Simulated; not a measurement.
**Collinear magnetic orders of GdIn**

Wanted: the moments of GdIn and the energy of each order that was tried.

Method: LDA with U = 6 eV on Gd f; plane-wave spin-polarised DFT, collinear, default PAW files, self-consistent single point.

### Step 1. Set-up

It takes space group Pm-3m (No. 221, cubic). Conventional cell: a = 3.830 Å, b = 3.830 Å, c = 3.830 Å, α = 90.00°, β = 90.00°, γ = 90.00°. Gd has 8 In at 3.32 Å nearest. Nearest to In lie 8 Gd at 3.32 Å. Farther neighbours are not listed.

### Step 2. Start 1: ferro +

The first start has every moment pointing the same way.

Input file input.yaml:

```yaml
crystal:
  lattice:
    - [3.83, 0.0, 0.0]
    - [0.0, 3.83, 0.0]
    - [0.0, 0.0, 3.83]
  atoms:
    - { symbol: Gd, position: [0.0, 0.0, 0.0], spin: 7.0 }
    - { symbol: In, position: [0.5, 0.5, 0.5] }
magnetization:
  spin_polarized: true
kpoints:
  mp_grid: { grid: [10, 10, 10] }
hamiltonian:
  xc: lda
  hubbard:
    sites: [{ species: Gd, l: f, u_eff: 6.0 }]
    projectors: ortho-atomic
scf:
  occupations: { method: fermi_dirac, width: 0.1 }
  lower_state_search: "off"
checkpoint:
  write: ground.run
  compress: false
  write_wavefunctions: false
  write_every: 100000
```

Started as:

```
$ dft run input.yaml --threads 4 --pin off --max-ram 8192MiB --backend cpu --events-out ev --progress --plain --runs-dir out
```

Numbers of over 12 decimals in the logs are rounded to 6 here.

The log of the run:

```text
Engine: dft, aarch64-unknown-linux-gnu
Pseudopotentials: kind: paw
Pseudopotential: Gd, paw, valence charge 18, recommended cutoff 420 eV (normal), Gd.paw
Pseudopotential: In, paw, valence charge 13, recommended cutoff 420 eV (normal), In.paw
Functional definition: SPW92
  exchange = slater_x
  correlation = pw_c
Crystal: 2 atoms, lattice volume = 56.182 Å³
Basis set: ecut = 420 eV, 1045 PW (Γ)
Bands: 23, of which v1, the nominal top of the filled ones, is band 16 counted from 1 (15 counted from 0)
Symmetry: 48 space group operations
Space group: Pm-3m (ITA 221), of the structure as read, at distance tolerance 3.8e-5 Å
Magnetic group: BNS 221.92 (UNI 1594), of the structure as read, at distance tolerance 3.8e-5 Å
k-points: 56 of 1000
Non-local potential: Gd, projectors of the file, l = 0: 3, l = 1: 2, l = 2: 2, l = 3: 3
Non-local potential: In, projectors of the file, l = 0: 2, l = 1: 2, l = 2: 2, l = 3: 2
PAW form: soft (Blöchl's): semilocal exchange-correlation on the pseudo side does not see the compensation charge
PAW frozen core: Gd, regenerated for the run's functional, and the local potential with it (the file was generated under x = pbe(κ = 0.804, μ = 0.219515), c = pbe(β = 0.066725))
PAW frozen core: In, regenerated for the run's functional, and the local potential with it (the file was generated under x = pbe(κ = 0.804, μ = 0.219515), c = pbe(β = 0.066725))
PAW one-centre angular grid: Gd, 590 points (default); XC on 64 Gauss nodes
PAW one-centre angular grid: In, 590 points (default); XC on 64 Gauss nodes
Initial density: superposition of atomic densities (chi_scale 0.1, normalization cell)
Starting moments: Σ|m| = 7 μB on 1 of 2 sites
Initial wavefunctions: pseudopotential atomic-orbital guess
Functional: x = slater, c = lda
SCF iter   1: F=—  HF=-14582.635058 eV  |F-HF|=—  |Δ(HF+E_count)|=         —  Δρ=2.30e-1 (↑1.84e-1 ↓2.30e-1)  dr2=1.46e0  dr2_m=2.20e1  M=7.698 μB ∫|m|=7.716 μB  β_m=1.00  ethr=3.10e-3  ⟨swp⟩=5.1  Hψ=9957  notcnv=0
preconditioner: auto → Kerker (q_TF=auto, 2.471 Å⁻¹)  [metal: Δε(μ)=0.018 eV  Ē_g=13.787 eV  σ=0.100 eV  W_gap=0.04  n_scr=18 (ndim 8)  ℏωp=26.7 eV  f_vac=0.000  D(μ)=1.77/eV (n_scr^D=18)]
spin=Collinear: Kerker preconditioning applied to the charge; magnetization (m = ρ↑ − ρ↓) channel mixes plain (no charge-response kernel on spin).
SCF iter   2: F=—  HF=-14578.884096 eV  |F-HF|=—  |Δ(HF+E_count)|=    3.75e0  Δρ=2.96e-2 (↑9.45e-3 ↓2.96e-2)  dr2=6.32e-1  dr2_m=1.15e-1  M=7.465 μB ∫|m|=7.516 μB  β_m=0.30  ethr=3.10e-3  ⟨swp⟩=2.5  Hψ=6218  notcnv=0  defer=88
SCF iter   3: F=—  HF=-14582.164877 eV  |F-HF|=—  |Δ(HF+E_count)|=    3.28e0  Δρ=1.48e-2 (↑1.39e-2 ↓1.48e-2)  dr2=5.04e-2  dr2_m=9.64e-2  M=7.446 μB ∫|m|=7.500 μB  β_m=0.30  ethr=2.04e-3  ⟨swp⟩=2.8  Hψ=5307  notcnv=0  defer=88
SCF iter   4: F=—  HF=-14583.522631 eV  |F-HF|=—  |Δ(HF+E_count)|=    1.36e0  Δρ=1.01e-2 (↑1.01e-2 ↓9.29e-3)  dr2=9.71e-3  dr2_m=4.66e-2  M=7.423 μB ∫|m|=7.480 μB  β_m=0.30  ethr=1.63e-4  ⟨swp⟩=2.6  Hψ=5936  notcnv=0  defer=80
SCF iter   5: F=—  HF=-14584.187666 eV  |F-HF|=—  |Δ(HF+E_count)|=   6.65e-1  Δρ=8.86e-3 (↑8.86e-3 ↓5.45e-3)  dr2=4.64e-3  dr2_m=2.59e-2  M=7.406 μB ∫|m|=7.467 μB  β_m=0.30  ethr=3.13e-5  ⟨swp⟩=2.5  Hψ=4932  notcnv=0  defer=80
Mixer restart at iter 5: flushing history
spin-set hold released at iteration 5 (site moments contracting): the magnetisation degrees of freedom join the quasi-Newton model from the next iteration; the mixer history was flushed
SCF iter   6: F=—  HF=-14584.496920 eV  |F-HF|=—  |Δ(HF+E_count)|=   3.09e-1  Δρ=7.05e-3 (↑7.05e-3 ↓3.17e-3)  dr2=6.51e-3  dr2_m=1.30e-2  M=7.389 μB ∫|m|=7.451 μB  β_m=0.65  ethr=1.50e-5  ⟨swp⟩=2.0  Hψ=4462  notcnv=0  defer=80
SCF iter   7: F=—  HF=-14584.809343 eV  |F-HF|=—  |Δ(HF+E_count)|=   3.12e-1  Δρ=2.26e-3 (↑2.26e-3 ↓6.04e-4)  dr2=1.47e-3  dr2_m=9.71e-4  M=7.331 μB ∫|m|=7.396 μB  β_m=0.56  ethr=1.50e-5  ⟨swp⟩=2.8  Hψ=5355  notcnv=0  defer=80
SCF iter   8: F=—  HF=-14584.806437 eV  |F-HF|=—  |Δ(HF+E_count)|=   2.91e-3  Δρ=5.46e-4 (↑4.74e-4 ↓5.46e-4)  dr2=3.45e-5  dr2_m=1.19e-4  M=7.332 μB ∫|m|=7.397 μB  β_m=0.76  ethr=4.73e-6  ⟨swp⟩=2.3  Hψ=4989  notcnv=0  defer=59
SCF iter   9: F=—  HF=-14584.806593 eV  |F-HF|=—  |Δ(HF+E_count)|=   1.55e-4  Δρ=1.76e-4 (↑1.76e-4 ↓1.62e-4)  dr2=3.53e-6  dr2_m=1.35e-5  M=7.328 μB ∫|m|=7.392 μB  β_m=0.88  ethr=1.11e-7  ⟨swp⟩=2.1  Hψ=4705  notcnv=0  defer=50
SCF iter  10: F=—  HF=-14584.806628 eV  |F-HF|=—  |Δ(HF+E_count)|=   3.52e-5  Δρ=3.22e-5 (↑2.78e-5 ↓3.22e-5)  dr2=9.23e-7  dr2_m=2.66e-7  M=7.324 μB ∫|m|=7.389 μB  β_m=0.94  ethr=1.14e-8  ⟨swp⟩=2.0  Hψ=4347  notcnv=0  defer=50
SCF iter  11: F=—  HF=-14584.806628 eV  |F-HF|=—  |Δ(HF+E_count)|=   6.11e-8  Δρ=6.47e-6 (↑6.47e-6 ↓4.80e-6)  dr2=7.17e-8  dr2_m=8.36e-9  M=7.323 μB ∫|m|=7.388 μB  β_m=0.97  ethr=3.23e-10  ⟨swp⟩=1.6  Hψ=7331  notcnv=0
SCF iter  12: F=-14584.806628 eV  HF=-14584.806628 eV  |F-HF|=7.41e-9  |Δ(HF+E_count)|=   2.84e-8  Δρ=2.47e-6 (↑2.47e-6 ↓2.09e-6)  dr2=7.46e-9  dr2_m=1.00e-9  M=7.323 μB ∫|m|=7.388 μB  ethr=2.31e-10  ⟨swp⟩=2.8  Hψ=4981  notcnv=0
SCF 1 converged in 12 iterations: F = -14584.806628 eV  dr2 = 7.46e-9
  greatest PAW one-centre occupation: 0.997 electrons in one spin orbital (limit 2), on the Gd atom at site 0 (counted from 0), in its partial waves of l = 0
SCF converged after 12 iterations
Magnetization: 7.3233 μB (19.1616 up, 11.8384 down)
Absolute magnetization: 7.3875 μB (∫|ρ↑−ρ↓|, with the PAW one-centre terms)
Spin contamination: 0.0191 ħ² per cell (⟨S²⟩ above its minimum at these occupations)
Per-site moments (μB) at R_I (Å): [(7.201068, 1.368212), (-0.025569, 1.368212)]
Free energy (F): -14584.806628 eV
Harris-Foulkes:  -14584.806628 eV  (|F-HF|=7.41e-9)
Internal energy: -14584.758383 eV  (E = F + TS)
E sigma→0 (E₀):  -14584.782505 eV
Entropy (-TS):   -0.048245 eV (-24.123 meV/atom)
Fermi energy:    11.898820 eV
--- Per-component energies (eV) ---
  E_band       = -72.364018
  E_kinetic    = 648.009170
  E_local      = -3114.401500  (includes V_loc(G=0)·N_el)
  E_nonlocal   = 660.156698
  E_hartree    = 1258.530420
  E_xc         = -445.996010
  E_vxc        = -354.929512  (∫ρ·V_xc dr)
  E_hubbard    = 0.068488  (on-site DFT+U / exact-exchange correction)
  E_vhub       = -20.890094  (the Hubbard potential's part of the band-sum identity)
  E_paw        = -10257.660497  (= ΣΔE_a)
  E_vpaw       = -407.373826  (= ΣTr[D̂ρ^β])
  E_aug_tail   = 0.000026  (compensation charges beyond the density's cutoff)
  E_ewald      = -3335.028747
  E_core_change = 1.563570  (= ΣΔE_core)
  E_smearing   = -0.048245  (= −TS)
  E_closure    = -0.000000  (closes the sum)
  Σ components = -14584.806628   (vs F -14584.806628, Δ=0.00e0)
Occupation matrices written to <dir>
```

Elapsed: 2.4 s, on 4 threads of Arm Neoverse V2, shared host; peak memory 0.44 GiB; 8.6 s of CPU time.

Site moment by atom:

```csv
atom,site moment (μB)
Gd1,7.20
In2,-0.03
```

The run ends ferromagnetic, with moments up to 7.20 μB.

### Step 3. Start 2: antiferro q=(1/2,1/2,1/2) +−

Wavevectors q are in fractions of the reciprocal vectors of the first cell as typed.

Now an order with opposed moments, at the same cutoff and smearing.

The cell is doubled to 4 atoms to hold this order.

input.yaml, the sections that differ from step 2:

```yaml
crystal:
  lattice:
    - [7.66, 0.0, 0.0]
    - [3.83, 3.83, 0.0]
    - [3.83, 0.0, 3.83]
  atoms:
    - { symbol: Gd, position: [0.0, 0.0, 0.0], spin: 7.0 }
    - { symbol: Gd, position: [0.5, 0.0, 0.0], spin: -7.0 }
    - { symbol: In, position: [0.75, 0.5, 0.5] }
    - { symbol: In, position: [0.25, 0.5, 0.5] }
kpoints:
  mp_grid: { grid: [5, 10, 10] }
# magnetization, hamiltonian, scf, checkpoint: as in step 2
```

The log of the run:

```text
[...]
Crystal: 4 atoms, lattice volume = 112.364 Å³
Basis set: ecut = 420 eV, 2133 PW (Γ)
Bands: 46, of which v1, the nominal top of the filled ones, is band 31 counted from 1 (30 counted from 0)
[... 1 set-up line as in the run before ...]
[...]
k-points: 28 of 500
[...]
Starting moments: Σ|m| = 14 μB on 2 of 4 sites
Starting magnetic order: antiferromagnet; a translation exchanges its spin sublattices: spin-degenerate at every k-point
[...]
SCF iter   1: F=—  HF=-29165.394099 eV  |F-HF|=—  |Δ(HF+E_count)|=         —  Δρ=2.08e-1 (↑2.08e-1 ↓2.08e-1)  dr2=2.95e0  dr2_m=4.41e1  M=0.000 μB ∫|m|=14.955 μB  β_m=1.00  ethr=3.10e-3  ⟨swp⟩=5.8  Hψ=4681  notcnv=0  defer=11
[...]
SCF iter  10: F=—  HF=-29169.555390 eV  |F-HF|=—  |Δ(HF+E_count)|=   4.56e-2  Δρ=5.64e-4 (↑5.64e-4 ↓5.64e-4)  dr2=6.69e-5  dr2_m=3.07e-4  M=0.000 μB ∫|m|=14.621 μB  β_m=0.30  ethr=1.34e-8  ⟨swp⟩=3.0  Hψ=3357  notcnv=0  defer=3
[...]
spin-set hold released at iteration 10 (settled: charge residual and site-moment steps within their bounds): the magnetisation degrees of freedom join the quasi-Newton model from the next iteration; the mixer history was flushed
SCF iter  11: F=—  HF=-29169.577974 eV  |F-HF|=—  |Δ(HF+E_count)|=   2.26e-2  Δρ=4.64e-4 (↑4.64e-4 ↓4.64e-4)  dr2=1.04e-5  dr2_m=2.18e-4  M=0.000 μB ∫|m|=14.619 μB  β_m=0.65  ethr=1.34e-8  ⟨swp⟩=3.1  Hψ=2922  notcnv=0  defer=3
[...]
SCF iter  16: F=-29169.600644 eV  HF=-29169.600644 eV  |F-HF|=5.68e-10  |Δ(HF+E_count)|=   1.50e-9  Δρ=6.85e-7 (↑6.85e-7 ↓6.85e-7)  dr2=6.29e-10  dr2_m=3.54e-10  M=0.000 μB ∫|m|=14.615 μB  ethr=6.16e-11  ⟨swp⟩=1.0  Hψ=3608  notcnv=0
SCF 1 converged in 16 iterations: F = -29169.600644 eV  dr2 = 6.29e-10
[...]
SCF converged after 16 iterations
an eigenvalue changed by more than its tolerance at an iteration that met the thresholds in force, so the SCF went on 1 time: the last check found none over its tolerance
Magnetization: 0.0000 μB (31.0000 up, 31.0000 down)
Absolute magnetization: 14.6190 μB (∫|ρ↑−ρ↓|, with the PAW one-centre terms)
[...]
Per-site moments (μB) at R_I (Å): [(7.170094, 1.368212), (-7.170094, 1.368212), (-2.7015537237048324e-17, 1.368212), (1.4093239888827274e-16, 1.368212)]
Free energy (F): -29169.600644 eV
[...]
Internal energy: -29169.519784 eV  (E = F + TS)
E sigma→0 (E₀):  -29169.560214 eV
Entropy (-TS):   -0.080860 eV (-20.215 meV/atom)
Fermi energy:    11.877845 eV
[...]
Occupation matrices written to <dir>
```

Run time: 3.6 s. Hardware: 4 threads; peak memory 0.64 GiB.

Site moment by atom:

```csv
atom,site moment (μB)
Gd1,7.17
Gd2,-7.17
In3,0.00
In4,0.00
```

The run ends antiferromagnetic, with moments up to 7.17 μB, 3.15 meV an atom above the first run in free energy.

### Step 4. Order 3, typed as antiferro q=(0,1/2,1/2) +−

A self-consistent run from these starting moments shows which magnetic state they lead to.

This order needs a doubled cell of 4 atoms.

This run holds the same structure in another cell (a 7.660 → 3.830 Å, b 5.416 → 7.660 Å, α 60.0 → 45.0°, β 45.0 → 90.0°, γ 45.0 → 90.0°).

input.yaml, the sections that differ from step 3:

```yaml
crystal:
  lattice:
    - [3.83, 0.0, 0.0]
    - [0.0, 7.66, 0.0]
    - [0.0, 3.83, 3.83]
  atoms:
    - { symbol: Gd, position: [0.0, 0.0, 0.0], spin: 7.0 }
    - { symbol: Gd, position: [0.0, 0.5, 0.0], spin: -7.0 }
    - { symbol: In, position: [0.5, 0.0, 0.5] }
    - { symbol: In, position: [0.5, 0.5, 0.5] }
kpoints:
  mp_grid: { grid: [10, 5, 10] }
# magnetization, hamiltonian, scf, checkpoint: as in step 3
```

The log of the run:

```text
[...]
Crystal: 4 atoms, lattice volume = 112.364 Å³
Basis set: ecut = 420 eV, 2137 PW (Γ)
Bands: 46, of which v1, the nominal top of the filled ones, is band 31 counted from 1 (30 counted from 0)
Symmetry: 16 space group operations
[...]
k-points: 72 of 500
[...]
Starting moments: Σ|m| = 14 μB on 2 of 4 sites
[...]
Per-site moments (μB) at R_I (Å): [(7.216821, 1.368212), (-7.216821, 1.368212), (-4.926608415876751e-16, 1.368212), (4.750496905783171e-16, 1.368212)]
Free energy (F): -29169.621570 eV
[...]
Internal energy: -29169.546234 eV  (E = F + TS)
E sigma→0 (E₀):  -29169.583902 eV
Entropy (-TS):   -0.075336 eV (-18.834 meV/atom)
Fermi energy:    11.875590 eV
[...]
Occupation matrices written to <dir>
[key lines of the parts left out:]
SCF converged after 12 iterations
Magnetization: 0.0000 μB (31.0000 up, 31.0000 down)
```

The job ended after 7.1 s (4 threads; peak memory 0.89 GiB; 27 s of CPU time).

Site moment by atom:

```csv
atom,site moment (μB)
Gd1,7.22
Gd2,-7.22
In3,0.00
In4,0.00
```

The run ends antiferromagnetic, with moments up to 7.22 μB, 2.08 meV an atom below the first run in free energy.

### Step 5. Start 4: antiferro q=(0,0,1/2) +−

A self-consistent run from these starting moments shows which magnetic state they lead to.

This order needs a doubled cell of 4 atoms.

This run holds the same structure in another cell (b 7.660 → 3.830 Å, c 5.416 → 7.660 Å, α 45.0 → 90.0°).

input.yaml, the sections that differ from step 4:

```yaml
crystal:
  lattice:
    - [3.83, 0.0, 0.0]
    - [0.0, 3.83, 0.0]
    - [0.0, 0.0, 7.66]
  atoms:
    - { symbol: Gd, position: [0.0, 0.0, 0.0], spin: 7.0 }
    - { symbol: Gd, position: [0.0, 0.0, 0.5], spin: -7.0 }
    - { symbol: In, position: [0.5, 0.5, 0.25] }
    - { symbol: In, position: [0.5, 0.5, 0.75] }
kpoints:
  mp_grid: { grid: [10, 10, 5] }
# magnetization, hamiltonian, scf, checkpoint: as in step 4
```

The log of the run:

```text
[...]
Crystal: 4 atoms, lattice volume = 112.364 Å³
Basis set: ecut = 420 eV, 2153 PW (Γ)
Bands: 46, of which v1, the nominal top of the filled ones, is band 31 counted from 1 (30 counted from 0)
[... 1 set-up line as in the run before ...]
[...]
k-points: 63 of 500
[...]
Starting moments: Σ|m| = 14 μB on 2 of 4 sites
[...]
Per-site moments (μB) at R_I (Å): [(7.265763, 1.368212), (-7.265763, 1.368212), (-1.7104711747054706e-15, 1.368212), (1.8592377625498294e-15, 1.368212)]
Free energy (F): -29169.656249 eV
[...]
Internal energy: -29169.584326 eV  (E = F + TS)
E sigma→0 (E₀):  -29169.620287 eV
Entropy (-TS):   -0.071924 eV (-17.981 meV/atom)
Fermi energy:    11.878467 eV
[...]
Occupation matrices written to <dir>
[key lines of the parts left out:]
SCF converged after 16 iterations
Magnetization: 0.0000 μB (31.0000 up, 31.0000 down)
```

The job ended after 8.4 s (4 threads; peak memory 0.83 GiB; 32 s of CPU time).

The run ends antiferromagnetic, with moments up to 7.27 μB, 10.7 meV an atom below the first run in free energy.

### Step 6. Ranking

Lowest of the starts tried; no proof of the ground state. Ranking, by row:

```csv
typed order,final state,order kept,energy over the lowest (meV an atom),energy (meV a magnetic atom),largest moment (μB),net moment (μB a cell),atoms
"antiferro q=(0,0,1/2) +-",antiferromagnetic,yes,0,0,7.266,0,4
"antiferro q=(0,1/2,1/2) +-",antiferromagnetic,yes,8.67,17.34,7.217,0,4
ferro +,ferromagnetic,yes,10.75,21.5,7.201,7.323,2
"antiferro q=(1/2,1/2,1/2) +-",antiferromagnetic,yes,13.9,27.8,7.17,0,4
```

### Step 7. Do the couplings give these energies?

Couplings from a run on the lowest state (constrained moments), the nearest shells, then any above a tenth of the largest J:

```csv
pair,distance (Å),mean J (meV),range within the shell (meV)
Gd–Gd,3.83,1.82,0.18
Gd–Gd,5.42,-0.981,0.021
Gd–Gd,6.63,-0.720,0
Gd–Gd,7.66,0.201,0.099
Gd–Gd,8.56,-0.119,0.028
Gd–Gd,9.38,0.0242,0.036
```

With E = −Σ J e·e over ordered pairs, summed pair by pair out to 10.83 Å, the orders cost (meV a magnetic atom):

```csv
typed order,self-consistent,from the couplings
"antiferro q=(0,0,1/2) +-",0.0,0.0
"antiferro q=(0,1/2,1/2) +-",17.3,17.5
ferro +,21.5,21.3
"antiferro q=(1/2,1/2,1/2) +-",27.8,26.0
```

### Step 8. Results

```yaml
lowest_state_found: antiferromagnetic (typed antiferro q=(0,0,1/2) +−)
largest_site_moment_in_that_state: 7.27 μB
net_moment_a_cell_in_that_state: 0 μB
next_state: antiferromagnetic, 17.3 meV a magnetic atom higher
```

**Reading.** Of the runs that finished, the antiferromagnetic state from the start «antiferro q=(0,0,1/2) +−» lies lowest, with moments up to 7.27 μB, 17 meV a magnetic atom below the next, another antiferromagnetic state. The moments on Gd change by no more than 2 % between the orders, so they keep their size. The couplings rank the orders as the self-consistent runs do; the largest miss is 1.84 meV, on an order at 27.8 meV.

To bear in mind: Only free energies at a smearing of 0.1 eV are compared; with states at the Fermi level the differences shift at zero width. Only 4 distinct end states were reached, which is no proof of the ground state: further patterns and wavevectors are not in the ranking. The cell is a database entry; whether it is the phase that this substance takes at low temperature was not checked, so the results belong to this structure alone. The program's own search for lower states was off in the run that this rests on. The 4f shell is half filled, so it carries no orbital moment to first order.

[Logs and program files are shortened in this print: banners, set-up blocks, solver, clock and traceback lines can be left out without a mark of their own.]

[Logs are printed without paths, hosts, clocks, repeated set-up lines and the standing remarks that a program may print on its own settings, such as how far it seeks lower states.]

[Hosts, paths, dates, database ids (printed as entryN), source tags and the programs' standing remarks are cut or masked in the printed files.]

[Where a cell is said to come from a database of computed structures, the database is the Materials Project.]
